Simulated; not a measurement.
# InHO2 (Pnnm): what size, symmetry and threads cost in G0W0, part 2 of 2

Wanted: scaling of time and memory of G0W0 for InHO2 (Pnnm), at one physical accuracy.

G0W0 on LDA, plane waves, PAW. Known limits of the many-body steps: not at the basis limit; no spin-orbit coupling; coarse k mesh.

So far. Step 7 (8 threads, 2×2×4 mesh): Against the run with 2×2×4 mesh, 82 empty bands, screening to 60 eV, the gap moves by +0.000 eV. Step 8 (16 atoms (1×1×2 cells), 2×2×2 mesh): The gap on the mesh goes from 1.93 eV to 3.18 eV, a correction of +1.24 eV. Between the two edge states, bare exchange in place of the xc potential would open the gap by 9.65 eV, and correlation takes back 8.40 eV.

## Step 9: 32 atoms (2×1×2 cells), 1×2×2 mesh

Contents of input.yaml:

```yaml
crystal:
  lattice:
    - [9.04786544, 0.0, 0.0]
    - [0.0, 5.28057867, 0.0]
    - [0.0, 0.0, 6.57701078]
  atoms:
    - { symbol: In, position: [0.25, 0.5, 0.25] }
    - { symbol: In, position: [0.0, 0.0, 0.0] }
    - { symbol: H, position: [0.25, 0.0, 0.25] }
    - { symbol: H, position: [0.0, 0.5, 0.0] }
    - { symbol: O, position: [0.139827965, 0.86936863, 0.25] }
    - { symbol: O, position: [0.360172035, 0.13063137, 0.25] }
    - { symbol: O, position: [0.110172035, 0.36936863, 0.0] }
    - { symbol: O, position: [0.389827965, 0.63063137, 0.0] }
    - { symbol: In, position: [0.25, 0.5, 0.75] }
    - { symbol: In, position: [0.0, 0.0, 0.5] }
    - { symbol: H, position: [0.25, 0.0, 0.75] }
    - { symbol: H, position: [0.0, 0.5, 0.5] }
    - { symbol: O, position: [0.139827965, 0.86936863, 0.75] }
    - { symbol: O, position: [0.360172035, 0.13063137, 0.75] }
    - { symbol: O, position: [0.110172035, 0.36936863, 0.5] }
    - { symbol: O, position: [0.389827965, 0.63063137, 0.5] }
    - { symbol: In, position: [0.75, 0.5, 0.25] }
    - { symbol: In, position: [0.5, 0.0, 0.0] }
    - { symbol: H, position: [0.75, 0.0, 0.25] }
    - { symbol: H, position: [0.5, 0.5, 0.0] }
    - { symbol: O, position: [0.639827965, 0.86936863, 0.25] }
    - { symbol: O, position: [0.860172035, 0.13063137, 0.25] }
    - { symbol: O, position: [0.610172035, 0.36936863, 0.0] }
    - { symbol: O, position: [0.889827965, 0.63063137, 0.0] }
    - { symbol: In, position: [0.75, 0.5, 0.75] }
    - { symbol: In, position: [0.5, 0.0, 0.5] }
    - { symbol: H, position: [0.75, 0.0, 0.75] }
    - { symbol: H, position: [0.5, 0.5, 0.5] }
    - { symbol: O, position: [0.639827965, 0.86936863, 0.75] }
    - { symbol: O, position: [0.860172035, 0.13063137, 0.75] }
    - { symbol: O, position: [0.610172035, 0.36936863, 0.5] }
    - { symbol: O, position: [0.889827965, 0.63063137, 0.5] }
kpoints:
  mp_grid: { grid: [1, 2, 2] }
hamiltonian:
  xc: lda
scf:
  occupations: { method: fixed }
gw:
  n_empty_bands: 328
  ecut_chi: 60.0
  qp_bands: [v1, c1]
  qp_kpoints: band_edges
  screening: { model: contour_deformation }
```

Run with:

```bash
> dft run input.yaml --threads 16 --pin off --max-ram 36864MiB --backend cpu --events-out ev --progress --plain --runs-dir out
```

Numbers of over 12 decimals in the logs are rounded to 6 here.

Output:

```text
[...]
Crystal: 32 atoms, lattice volume = 314.236 Å³
Basis set: ecut = 420 eV, 6151 PW (Γ)
Bands: 136, of which v1, the nominal top of the filled ones, is band 104 counted from 1 (103 counted from 0)
Symmetry: 32 space group operations
[...]
k-points: 4
[...]
1   104      7.0864   -26.8163     4.9893   -21.6935  0.7447     6.9524     6.9528  root
     1   105     11.2207   -14.0657    -3.4531   -18.8937  0.7898    12.6648    12.5956  root
     2   104      7.1917   -27.1933     4.8683   -22.1571  0.7468     7.0232     7.0238  root
     2   105     11.9898   -13.8439    -3.5942   -18.8780  0.7857    13.5105    13.4297  root
     3   104      6.9261   -26.7432     5.0241   -21.5178  0.7438     6.7237     6.7247  root
     3   105     12.9171   -13.7644    -3.9969   -19.3491  0.7808    14.6237    14.5049  root ?
[key lines of the parts left out:]
SCF converged after 7 iterations
Free energy (F): -52673.071392 eV
Fermi energy:    7.225436 eV
```

Run time: 18 s. Hardware: 16 threads of Arm Neoverse V2, shared host; peak memory 2.6 GiB.

This step gave:

```
bands summed                                 : 432
RPA ε∞ on this mesh (eigenvalues)            : 4.800, 5.333, 5.780
plane waves in the screening matrix          : 329
G0W0 gap on the mesh                         : 3.180 eV
k of the valence top                         : 0, 0, 0
k of the conduction bottom                   : 0, 0, 0
starting gap on the mesh                     : 1.935 eV
least direct G0W0 gap on the computed points : 3.180 eV
```

The gap on the mesh goes from 1.93 eV to 3.18 eV, a correction of +1.25 eV. Between the two edge states, bare exchange in place of the xc potential would open the gap by 9.65 eV, and correlation takes back 8.40 eV.

## Step 10: 64 atoms (2×2×2 cells), 1×1×2 mesh

Contents of input.yaml:

```yaml
crystal:
  lattice:
    - [9.04786544, 0.0, 0.0]
    - [0.0, 10.56115734, 0.0]
    - [0.0, 0.0, 6.57701078]
  atoms:
    - { symbol: In, position: [0.25, 0.25, 0.25] }
    - { symbol: In, position: [0.0, 0.0, 0.0] }
    - { symbol: H, position: [0.25, 0.0, 0.25] }
    - { symbol: H, position: [0.0, 0.25, 0.0] }
    - { symbol: O, position: [0.139827965, 0.434684315, 0.25] }
    - { symbol: O, position: [0.360172035, 0.065315685, 0.25] }
    - { symbol: O, position: [0.110172035, 0.184684315, 0.0] }
    - { symbol: O, position: [0.389827965, 0.315315685, 0.0] }
    - { symbol: In, position: [0.25, 0.25, 0.75] }
    - { symbol: In, position: [0.0, 0.0, 0.5] }
    - { symbol: H, position: [0.25, 0.0, 0.75] }
    - { symbol: H, position: [0.0, 0.25, 0.5] }
    - { symbol: O, position: [0.139827965, 0.434684315, 0.75] }
    - { symbol: O, position: [0.360172035, 0.065315685, 0.75] }
    - { symbol: O, position: [0.110172035, 0.184684315, 0.5] }
    - { symbol: O, position: [0.389827965, 0.315315685, 0.5] }
    - { symbol: In, position: [0.25, 0.75, 0.25] }
    - { symbol: In, position: [0.0, 0.5, 0.0] }
    - { symbol: H, position: [0.25, 0.5, 0.25] }
    - { symbol: H, position: [0.0, 0.75, 0.0] }
    - { symbol: O, position: [0.139827965, 0.934684315, 0.25] }
    - { symbol: O, position: [0.360172035, 0.565315685, 0.25] }
    - { symbol: O, position: [0.110172035, 0.684684315, 0.0] }
    - { symbol: O, position: [0.389827965, 0.815315685, 0.0] }
    - { symbol: In, position: [0.25, 0.75, 0.75] }
    - { symbol: In, position: [0.0, 0.5, 0.5] }
    - { symbol: H, position: [0.25, 0.5, 0.75] }
    - { symbol: H, position: [0.0, 0.75, 0.5] }
    - { symbol: O, position: [0.139827965, 0.934684315, 0.75] }
    - { symbol: O, position: [0.360172035, 0.565315685, 0.75] }
    - { symbol: O, position: [0.110172035, 0.684684315, 0.5] }
    - { symbol: O, position: [0.389827965, 0.815315685, 0.5] }
    - { symbol: In, position: [0.75, 0.25, 0.25] }
    - { symbol: In, position: [0.5, 0.0, 0.0] }
    - { symbol: H, position: [0.75, 0.0, 0.25] }
    - { symbol: H, position: [0.5, 0.25, 0.0] }
    - { symbol: O, position: [0.639827965, 0.434684315, 0.25] }
    - { symbol: O, position: [0.860172035, 0.065315685, 0.25] }
    - { symbol: O, position: [0.610172035, 0.184684315, 0.0] }
    - { symbol: O, position: [0.889827965, 0.315315685, 0.0] }
    - { symbol: In, position: [0.75, 0.25, 0.75] }
    - { symbol: In, position: [0.5, 0.0, 0.5] }
    - { symbol: H, position: [0.75, 0.0, 0.75] }
    - { symbol: H, position: [0.5, 0.25, 0.5] }
    - { symbol: O, position: [0.639827965, 0.434684315, 0.75] }
    - { symbol: O, position: [0.860172035, 0.065315685, 0.75] }
    - { symbol: O, position: [0.610172035, 0.184684315, 0.5] }
    - { symbol: O, position: [0.889827965, 0.315315685, 0.5] }
    - { symbol: In, position: [0.75, 0.75, 0.25] }
    - { symbol: In, position: [0.5, 0.5, 0.0] }
    - { symbol: H, position: [0.75, 0.5, 0.25] }
    - { symbol: H, position: [0.5, 0.75, 0.0] }
    - { symbol: O, position: [0.639827965, 0.934684315, 0.25] }
    - { symbol: O, position: [0.860172035, 0.565315685, 0.25] }
    - { symbol: O, position: [0.610172035, 0.684684315, 0.0] }
    - { symbol: O, position: [0.889827965, 0.815315685, 0.0] }
    - { symbol: In, position: [0.75, 0.75, 0.75] }
    - { symbol: In, position: [0.5, 0.5, 0.5] }
    - { symbol: H, position: [0.75, 0.5, 0.75] }
    - { symbol: H, position: [0.5, 0.75, 0.5] }
    - { symbol: O, position: [0.639827965, 0.934684315, 0.75] }
    - { symbol: O, position: [0.860172035, 0.565315685, 0.75] }
    - { symbol: O, position: [0.610172035, 0.684684315, 0.5] }
    - { symbol: O, position: [0.889827965, 0.815315685, 0.5] }
kpoints:
  mp_grid: { grid: [1, 1, 2] }
hamiltonian:
  xc: lda
scf:
  occupations: { method: fixed }
gw:
  n_empty_bands: 656
  ecut_chi: 60.0
  qp_bands: [v1, c1]
  qp_kpoints: band_edges
  screening: { model: contour_deformation }
```

Output:

```text
[...]
Crystal: 64 atoms, lattice volume = 628.472 Å³
Basis set: ecut = 420 eV, 12273 PW (Γ)
Bands: 272, of which v1, the nominal top of the filled ones, is band 208 counted from 1 (207 counted from 0)
Symmetry: 64 space group operations
[...]
k-points: 2
[...]
k-point 1: bands = [... 204 lower, 7.0446, 7.0446, 7.0864, 7.0864, 11.2207, 11.2207, 12.9171, 12.9171, ... 60 higher]
[...]
0   208      7.2254   -27.3974     4.8793   -22.3372  0.7474     7.0438     7.0445  root
     0   209      9.1602   -12.4407    -3.5247   -17.0294  0.8059    10.2549    10.2241  root
     1   208      7.0864   -26.8163     4.9896   -21.6935  0.7447     6.9527     6.9531  root
     1   209     11.2207   -14.0657    -3.4527   -18.8937  0.7898    12.6652    12.5959  root
[key lines of the parts left out:]
SCF converged after 7 iterations
Free energy (F): -105346.142784 eV
Fermi energy:    7.225429 eV
```

The job ended after 59 s (16 threads; peak memory 5.4 GiB; 12 min of CPU time).

Numbers from this step:

| Quantity | Value |
| --- | --- |
| bands summed | 864 |
| RPA ε∞ on this mesh (eigenvalues) | 4.800, 5.333, 5.780 |
| plane waves in the screening matrix | 655 |
| G0W0 gap on the mesh | 3.180 eV |
| k of the valence top | 0, 0, 0 |
| k of the conduction bottom | 0, 0, 0 |
| starting gap on the mesh | 1.935 eV |
| least direct G0W0 gap on the computed points | 3.180 eV |

The gap on the mesh goes from 1.93 eV to 3.18 eV, a correction of +1.24 eV. Between the two edge states, bare exchange in place of the xc potential would open the gap by 9.65 eV, and correlation takes back 8.40 eV.

## Step 11: 128 atoms (2×2×4 cells), 1×1×1 mesh

Contents of input.yaml:

```yaml
crystal:
  lattice:
    - [9.04786544, 0.0, 0.0]
    - [0.0, 10.56115734, 0.0]
    - [0.0, 0.0, 13.15402156]
  atoms:
    - { symbol: In, position: [0.25, 0.25, 0.125] }
    - { symbol: In, position: [0.0, 0.0, 0.0] }
    - { symbol: H, position: [0.25, 0.0, 0.125] }
    - { symbol: H, position: [0.0, 0.25, 0.0] }
    - { symbol: O, position: [0.139827965, 0.434684315, 0.125] }
    - { symbol: O, position: [0.360172035, 0.065315685, 0.125] }
    - { symbol: O, position: [0.110172035, 0.184684315, 0.0] }
    - { symbol: O, position: [0.389827965, 0.315315685, 0.0] }
    - { symbol: In, position: [0.25, 0.25, 0.375] }
    - { symbol: In, position: [0.0, 0.0, 0.25] }
    - { symbol: H, position: [0.25, 0.0, 0.375] }
    - { symbol: H, position: [0.0, 0.25, 0.25] }
    - { symbol: O, position: [0.139827965, 0.434684315, 0.375] }
    - { symbol: O, position: [0.360172035, 0.065315685, 0.375] }
    - { symbol: O, position: [0.110172035, 0.184684315, 0.25] }
    - { symbol: O, position: [0.389827965, 0.315315685, 0.25] }
    - { symbol: In, position: [0.25, 0.25, 0.625] }
    - { symbol: In, position: [0.0, 0.0, 0.5] }
    - { symbol: H, position: [0.25, 0.0, 0.625] }
    - { symbol: H, position: [0.0, 0.25, 0.5] }
    - { symbol: O, position: [0.139827965, 0.434684315, 0.625] }
    - { symbol: O, position: [0.360172035, 0.065315685, 0.625] }
    - { symbol: O, position: [0.110172035, 0.184684315, 0.5] }
    - { symbol: O, position: [0.389827965, 0.315315685, 0.5] }
    - { symbol: In, position: [0.25, 0.25, 0.875] }
    - { symbol: In, position: [0.0, 0.0, 0.75] }
    - { symbol: H, position: [0.25, 0.0, 0.875] }
    - { symbol: H, position: [0.0, 0.25, 0.75] }
    - { symbol: O, position: [0.139827965, 0.434684315, 0.875] }
    - { symbol: O, position: [0.360172035, 0.065315685, 0.875] }
[... 92 atom lines left out ...]
    - { symbol: H, position: [0.75, 0.5, 0.875] }
    - { symbol: H, position: [0.5, 0.75, 0.75] }
    - { symbol: O, position: [0.639827965, 0.934684315, 0.875] }
    - { symbol: O, position: [0.860172035, 0.565315685, 0.875] }
    - { symbol: O, position: [0.610172035, 0.684684315, 0.75] }
    - { symbol: O, position: [0.889827965, 0.815315685, 0.75] }
kpoints:
  mp_grid: { grid: [1, 1, 1] }
hamiltonian:
  xc: lda
scf:
  occupations: { method: fixed }
gw:
  n_empty_bands: 1312
  ecut_chi: 60.0
  qp_bands: [v1, c1]
  qp_kpoints: band_edges
  screening: { model: contour_deformation }
```

Output:

```text
[...]
Crystal: 128 atoms, lattice volume = 1256.945 Å³
Basis set: ecut = 420 eV, 24599 PW (Γ)
Bands: 544, of which v1, the nominal top of the filled ones, is band 416 counted from 1 (415 counted from 0)
Symmetry: 128 space group operations
[...]
k-points: 1
[...]
--- Band table (eV) ---
  k-point 0: bands = [... 412 lower, 7.1530, 7.1917, 7.1917, 7.2254, 9.1602, 11.2207, 11.2207, 11.8525, ... 124 higher]
[...]
gw.qp_kpoints: band_edges: 1 of 1 stored k-point solved, in 1 pass; an edge of the gap read off the rows below is read off those points alone
[...]
0   416      7.2254   -27.3974     4.8794   -22.3372  0.7474     7.0439     7.0446  root
     0   417      9.1602   -12.4407    -3.5258   -17.0294  0.8059    10.2537    10.2231  root
[key lines of the parts left out:]
SCF converged after 7 iterations
Free energy (F): -210692.285568 eV
Fermi energy:    7.225429 eV
```

Elapsed: 2.9 min, on 16 threads; peak memory 12 GiB; 45 min of CPU time.

This step gave:

```yaml
bands_summed: 1728
rpa_eps_infinity_on_this_mesh_eigenvalues: 4.800, 5.333, 5.780
plane_waves_in_the_screening_matrix: 1339
g0w0_gap_on_the_mesh: 3.178 eV
k_of_the_valence_top: 0, 0, 0
k_of_the_conduction_bottom: 0, 0, 0
starting_gap_on_the_mesh: 1.935 eV
least_direct_g0w0_gap_on_the_computed_points: 3.178 eV
```

The gap on the mesh goes from 1.93 eV to 3.18 eV, a correction of +1.24 eV. Between the two edge states, bare exchange in place of the xc potential would open the gap by 9.65 eV, and correlation takes back 8.41 eV.

## Step 12: The runs together

A supercell on the folded mesh samples the same points as the primitive cell, so the gap should stay. Times are wall times on shared hardware, named with each run.

```
                    run   mesh  irreducible k  bands  screening plane waves  threads  gap (eV)     time  CPU time  host memory (GiB)
  8 atoms (1×1×1 cells)  2×2×4             12    108                     75       16     3.179    2.9 s      30 s               0.65
            no symmetry  2×2×4             12    108                     75       16     3.179    3.5 s      37 s               0.93
               1 thread  2×2×4             12    108                     75        1     3.179     20 s      20 s               0.32
              2 threads  2×2×4             12    108                     75        2     3.179     10 s      20 s               0.34
              4 threads  2×2×4             12    108                     75        4     3.179    6.3 s      22 s               0.41
              8 threads  2×2×4             12    108                     75        8     3.179    3.8 s      24 s               0.53
 16 atoms (1×1×2 cells)  2×2×2              8    216                    159       16     3.179    7.2 s      96 s                1.4
 32 atoms (2×1×2 cells)  1×2×2              4    432                    329       16     3.180     18 s     4 min                2.6
 64 atoms (2×2×2 cells)  1×1×2              2    864                    655       16     3.180     59 s    12 min                5.4
128 atoms (2×2×4 cells)  1×1×1              1   1728                   1339       16     3.178  2.9 min    45 min                 12
```

## Step 13: What came out

- 8 atoms (1×1×1 cells): 2.9 s, gap 3.18 eV
- no symmetry: 3.5 s, gap 3.18 eV
- 1 thread: 20 s, gap 3.18 eV
- 2 threads: 10 s, gap 3.18 eV
- 4 threads: 6.3 s, gap 3.18 eV
- 8 threads: 3.8 s, gap 3.18 eV
- 16 atoms (1×1×2 cells): 7.2 s, gap 3.18 eV
- 32 atoms (2×1×2 cells): 18 s, gap 3.18 eV
- 64 atoms (2×2×2 cells): 59 s, gap 3.18 eV
- 128 atoms (2×2×4 cells): 2.9 min, gap 3.18 eV

What this shows: From 8 to 128 atoms the gap stays within 0.001 eV, while the time grows 60-fold. Over the last step it grows as about the power 1.6 of the size; fewer k points offset part of the fourth-power cost of the screening. Without symmetry the mesh holds 12 points in place of 12, the time changes by less than twofold and the gap changes by +0.000 eV. Going from 1 to 16 threads speeds the run 6.9-fold, an efficiency of about 43 %. The host was shared, so single times are good to a factor of about two.

[Paths, hosts, dates, memory and timing lines, banners, echoed tables and standing remarks are left out of the program output.]

[Logs are printed without paths, hosts, clocks, repeated set-up lines and the standing remarks that a program may print on its own settings, such as how far it seeks lower states.]

[Runs of the session that timed out or met a known fault of the program may be left out.]

[Cells called generated may have been cut or substituted from an entry of the Crystallography Open Database or the Materials Project.]

[Hosts, paths, dates, database ids (printed as entryN), source tags and the programs' standing remarks are cut or masked in the printed files.]
